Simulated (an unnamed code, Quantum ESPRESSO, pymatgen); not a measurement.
# How much do settings move the PBEsol cell of FeSb2?, part 2 of 2

The experiment: a structure determination of FeSb2 (doi:10.3891/acta.chem.scand.23-3043, 1969; from the Crystallography Open Database) gives coordinates of symmetry Pnnm and, in the standard setting, a = 5.8328 Å, b = 6.5376 Å, c = 3.1973 Å; the temperature isn't stated. Of 2 other database entries left by a screen for date, conditions and known doubts (one for each paper, copies merged, outliers from papers on other subjects dropped), 1 agrees within 0.3 % on the edges; their volumes differ by -0.5 to +3.0 %. The paper may order the axes otherwise. The database also has entries of this formula in Pnn2, which weren't examined. The runs start from another database entry of the same phase, one of these (a = 5.8230 Å, b = 6.5230 Å, c = 3.1940 Å). The calculations give a static lattice, without the thermal and zero-point expansion that the measured cell holds, so a cell somewhat smaller than measured can be the better one. Before PBEsol is judged against this, how far do numerical settings move its result?

Plane-wave DFT relaxations.

So far. Step 5 (PBEsol, cutoff 600 eV): PBEsol, cutoff 600 eV: volume error -5.1 %, against -5.1 % for PBEsol; the edges move by 0.00 % at most.

### 6. PBEsol, no spin

Level of this step: DFT, PBEsol, plane waves, PAW files of the set soft_1, scalar-relativistic, no spin, cell and ions relaxed at zero pressure, no thermal or zero-point expansion; changed: nospin = true; PAW set soft_1 (unnamed code).

Spin polarisation is switched off, as a check that the run whose moments died equals one without spin.

Input file input.yaml:

```yaml
crystal:
  lattice:
    - [5.823, 0.0, 0.0]
    - [0.0, 6.523, 0.0]
    - [0.0, 0.0, 3.194]
  atoms:
    - { symbol: Fe, position: [0.0, 0.0, 0.0] }
    - { symbol: Fe, position: [0.5, 0.5, 0.5] }
    - { symbol: Sb, position: [0.1882, 0.6437, 0.0] }
    - { symbol: Sb, position: [0.8118, 0.3563, 0.0] }
    - { symbol: Sb, position: [0.6882, 0.8563, 0.5] }
    - { symbol: Sb, position: [0.3118, 0.1437, 0.5] }
kpoints:
  mp_grid: { grid: [6, 5, 10] }
scf:
  occupations: { method: fermi_dirac, width: 0.05 }
  max_iter: 80
hamiltonian:
  xc: pbesol
  pseudopotentials: { kind: paw, paw: { folder: soft_1 }, xc_functional: pbe }
relax:
  f_tol: 0.01
  max_steps: 30
  cell: { stress_tol: 0.02 }
output:
  forces: true
  stress: true
```

Run with:

```console
dft run input.yaml --threads 4 --pin off --max-ram 10240MiB --backend cpu --events-out ev --progress --plain --runs-dir out
```

Numbers of over 12 decimals in the logs are rounded to 6 here.

The log of the run:

```text
[...]
Crystal: 6 atoms, lattice volume = 121.319 Å³
Basis set: ecut = 420 eV, 2381 PW (Γ), exchange–correlation on 80×90×48 points (8 copies of the dense FFT grid, shifted against one another)
Bands: 56, of which v1, the nominal top of the filled ones, is band 46 counted from 1 (45 counted from 0)
Symmetry: 8 space group operations
[...]
k-points: 72 of 300
[...]
cell:  # Å, volume = 115.7640 Å³
    - [5.772446, 0, 0]
    - [0, 6.429016, 0]
    - [0, 0, 3.119387]
  atoms:
    - { symbol: Fe, position: [0, 1.7729301200641903e-19, 0] }
    - { symbol: Fe, position: [0.5, 0.5, 0.500000] }
    - { symbol: Sb, position: [0.191007, 0.646477, 0] }
    - { symbol: Sb, position: [0.808993, 0.353523, 0] }
    - { symbol: Sb, position: [0.691007, 0.853523, 0.500000] }
    - { symbol: Sb, position: [0.308993, 0.146477, 0.500000] }
[key lines of the parts left out:]
SCF converged after 7 iterations
Free energy (F): -34530.926187 eV
Fermi energy:    14.433565 eV
P = ⅓ Tr σ = 0.0066 GPa (0.066 kbar)
```

Wall time 48 s (4 threads of Arm Neoverse V1, shared host); peak memory 0.7 GiB; 3.1 min of CPU time.

Conventional cell: a = 5.7725 Å (-1.03 %), b = 6.4290 Å (-1.66 %), c = 3.1194 Å (-2.44 %); volume 19.294 Å³ an atom.

PBEsol, no spin: volume error -5.1 %, against -5.1 % for PBEsol; the edges move by 0.00 % at most, and both runs are without moments.

### 7. PBEsol (QE, GBRV), cutoff 200 eV

The next run changes the settings shown in the input.

Input file pw.in:

```
&control
  calculation = 'vc-relax'
  pseudo_dir = './'
  outdir = './tmp'
  disk_io = 'none'
  tstress = .true.
  tprnfor = .true.
  forc_conv_thr = 3.89e-04
  etot_conv_thr = 1.0e-4
  nstep = 30
/
&system
  ibrav = 0
  nat = 6
  ntyp = 2
  ecutwfc = 14.7
  ecutrho = 88.2
  occupations = 'smearing'
  smearing = 'fd'
  degauss = 0.00367
  nspin = 2
  starting_magnetization(1) = 0.60
/
&electrons
  conv_thr = 3.0e-08
  mixing_beta = 0.4
  electron_maxstep = 120
/
&ions
/
&cell
  press_conv_thr = 0.15
/
ATOMIC_SPECIES
  Fe 55.845 fe_pbesol_v1.5.uspp.F.UPF
  Sb 121.760 sb_pbesol_v1.4.uspp.F.UPF
CELL_PARAMETERS angstrom
  5.82300000 0.00000000 0.00000000
  0.00000000 6.52300000 0.00000000
  0.00000000 0.00000000 3.19400000
ATOMIC_POSITIONS crystal
  Fe 0.00000000 0.00000000 0.00000000
  Fe 0.50000000 0.50000000 0.50000000
  Sb 0.18820000 0.64370000 0.00000000
  Sb 0.81180000 0.35630000 0.00000000
  Sb 0.68820000 0.85630000 0.50000000
  Sb 0.31180000 0.14370000 0.50000000
K_POINTS automatic
  6 5 10 0 0 0
```

Run with:

```console
OMP_NUM_THREADS=1 mpirun -n 4 pw.x -nk 4 -in pw.in > pw.x.log
```

The log of the run:

```text
Program PWSCF v.7.5 starts

     This program is part of the open-source Quantum ESPRESSO suite
     for quantum simulation of materials; please cite
         "P. Giannozzi et al., J. Phys.:Condens. Matter 21 395502 (2009);
         "P. Giannozzi et al., J. Phys.:Condens. Matter 29 465901 (2017);
         "P. Giannozzi et al., J. Chem. Phys. 152 154105 (2020);
          URL
     in publications or presentations arising from this work. More details at

     Parallel version (MPI & OpenMP), running on       4 processor cores
     Number of MPI processes:                 4
     Threads/MPI process:                     1

     MPI processes distributed on     1 nodes
     35246 MiB available memory on the printing compute node when the environment starts

     Current dimensions of program PWSCF are:
     Max number of different atomic species (ntypx) = 10
     Max number of k-points (npk) =  40000
     Max angular momentum in pseudopotentials (lmaxx) =  4
     Message from routine setup:
     using ibrav=0 with symmetry is DISCOURAGED, use correct ibrav instead

     K-points division:     npool     =       4
     Subspace diagonalization in iterative solution of the eigenvalue problem:
     a serial algorithm will be used

     G-vector sticks info
     --------------------
     sticks:   dense  smooth     PW     G-vecs:    dense   smooth      PW
     Sum         957     637    211                11487     6219    1227

     Using Slab Decomposition

     bravais-lattice index     =            0
     lattice parameter (alat)  =      11.0039  a.u.
     unit-cell volume          =     818.7017 (a.u.)^3
     number of atoms/cell      =            6
     number of atomic types    =            2
     number of electrons       =        92.00
     number of Kohn-Sham states=           55
     kinetic-energy cutoff     =      14.7000  Ry
     charge density cutoff     =      88.2000  Ry
     scf convergence threshold =      3.0E-08
     mixing beta               =       0.4000
     number of iterations used =            8  plain     mixing
     energy convergence thresh.=      1.0E-04
     force convergence thresh. =      3.9E-04
     press convergence thresh. =      1.5E-01
     Exchange-correlation= SLA  PW   PSX  PSC
                           (   1   4  10   8   0   0   0)
     nstep                     =           30

     celldm(1)=  11.003875  celldm(2)=   0.000000  celldm(3)=   0.000000
     celldm(4)=   0.000000  celldm(5)=   0.000000  celldm(6)=   0.000000

     crystal axes: (cart. coord. in units of alat)
               a(1) = (   1.000000   0.000000   0.000000 )
               a(2) = (   0.000000   1.120213   0.000000 )
               a(3) = (   0.000000   0.000000   0.548515 )

[...]
iteration #  3     ecut=    14.70 Ry     beta= 0.40
     Davidson diagonalization with overlap
     ethr =  3.49E-11,  avg # of iterations =  2.0

     total energy              =   -1234.11820849 Ry
     estimated scf accuracy    <          3.0E-09 Ry

     total magnetization       =     0.00 Bohr mag/cell
     absolute magnetization    =     0.00 Bohr mag/cell

     iteration #  4     ecut=    14.70 Ry     beta= 0.40
     Davidson diagonalization with overlap
     ethr =  3.30E-12,  avg # of iterations =  1.1

     Magnetic moment per site  (integrated on atomic sphere of radius R)
[...]
atom   5 (R=0.126)  charge=  9.4508  magn= -0.0000
     atom   6 (R=0.126)  charge=  9.4508  magn= -0.0000

     End of self-consistent calculation
     [... eigenvalues left out ...]
     the Fermi energy is    32.6700 ev

!    total energy              =   -1234.11820849 Ry
     estimated scf accuracy    <          2.1E-10 Ry
     smearing contrib. (-TS)   =      -0.00099854 Ry
     internal energy E=F+TS    =   -1234.11720994 Ry

     The total energy is F=E-TS. E is the sum of the following terms:
     one-electron contribution =    -265.75067256 Ry
     hartree contribution      =     249.63760193 Ry
     xc contribution           =    -237.37105568 Ry
     ewald contribution        =    -980.63308363 Ry

     total magnetization       =     0.00 Bohr mag/cell
     absolute magnetization    =     0.00 Bohr mag/cell

     convergence has been achieved in   4 iterations

     Forces acting on atoms (cartesian axes, Ry/au):

[...]
atom    5 type  2   force =     0.00007952    0.00013767    0.00000000
     atom    6 type  2   force =    -0.00007952   -0.00013767    0.00000000

     Total force =     0.000318     Total SCF correction =     0.000003

     Computing stress (Cartesian axis) and pressure

          total   stress  (Ry/bohr**3)                   (kbar)     P=        3.01
[...]
0.00000000   0.00003094   0.00000000            0.00        4.55        0.00
   0.00000000   0.00000000   0.00001620            0.00        0.00        2.38

     Message from routine bfgs:
     history already reset at previous step: exiting
     Energy error            =      4.9E-07 Ry
     Gradient error          =      1.4E-04 Ry/Bohr
     Cell gradient error     =      4.6E+00 kbar
Begin final coordinates
     new unit-cell volume =    391.20181 a.u.^3 (    57.97013 Ang^3 )
     density =     17.15046 g/cm^3

CELL_PARAMETERS (angstrom)
[...]
0.000000000   5.146099353   0.000000000
   0.000000000   0.000000000   2.454371447

ATOMIC_POSITIONS (crystal)
[...]
Sb               0.6830112596        0.8499417028        0.5000000000
Sb               0.3169887404        0.1500582972        0.5000000000
End final coordinates

     Message from routine punch:
     Nothing written, as per user request (disk_io='none')
     Message from routine punch:
     Nothing written, as per user request (disk_io='none')

     [... timings left out ...]
=------------------------------------------------------------------------------=
   JOB DONE.
=------------------------------------------------------------------------------=
```

No converged result was reached; the numbers in the log don't describe the system.

The fault put into the input: cutoff far too low for these potentials (ecut = 200).

An incomplete basis adds a spurious (Pulay) stress, which drives the cell away from its true size. The cure is the recommended cutoff or more.

### 8. Side by side

```tsv
run	Δa (%)	Δb (%)	Δc (%)	ΔV (%)	largest atom shift from the start (Å)	wall time
PBEsol	-1.03	-1.66	-2.44	-5.1	0.024	2.9 min
PBEsol, k-mesh 3×2×5	-1.43	-1.45	-2.13	-4.9	0.026	31 s
PBEsol, cutoff 300 eV	-0.81	-1.45	-2.20	-4.4	0.023	4.1 min
PBEsol, cutoff 600 eV	-1.04	-1.66	-2.44	-5.1	0.024	4.5 min
PBEsol, no spin	-1.03	-1.66	-2.44	-5.1	0.024	48 s
```

Shifts are changes of fractional coordinates times the final cell. The unnamed code times are on 4 threads of Arm Neoverse V1, shared host.

### 9. Summary of results

| Quantity | Value |
| --- | --- |
| measured volume | 20.320 Å³ an atom |
| PBEsol, base settings | 19.294 Å³ an atom (-5.1 %) |
| range over the runs of the table | -5.1 to -4.4 % |

What this shows: Among the runs of the table, settings move the PBEsol volume by 0.7 points at most (PBEsol, cutoff 300 eV) and single edges by 0.40 %, against a volume error of -5.1 % in the base run. A higher cutoff moves no edge by more than 0.01 %; the mesh wasn't tightened in the runs shown. Thermal and zero-point motion add to the measured volume, from a few tenths of a percent in stiff or open networks to a few percent in soft salts, soft metals and crystals of the lightest elements. A static lattice lacks it, so the fair target lies below the measured volume, by an amount that wasn't calculated. The other entries differ from the reference by up to 3.0 % in volume. The series held 12 more runs that this account leaves out, of which 5 used unsound settings on purpose and 2 others didn't finish. Their results may lie outside the ranges given here.

[Logs are printed without paths, hosts, clocks, repeated set-up lines and the standing remarks that a program may print on its own settings, such as how far it seeks lower states.]

[Hosts, paths, dates, database ids (printed as entryN), source tags and the programs' standing remarks are cut or masked in the printed files.]

[Quantum ESPRESSO's closing line is left out.]
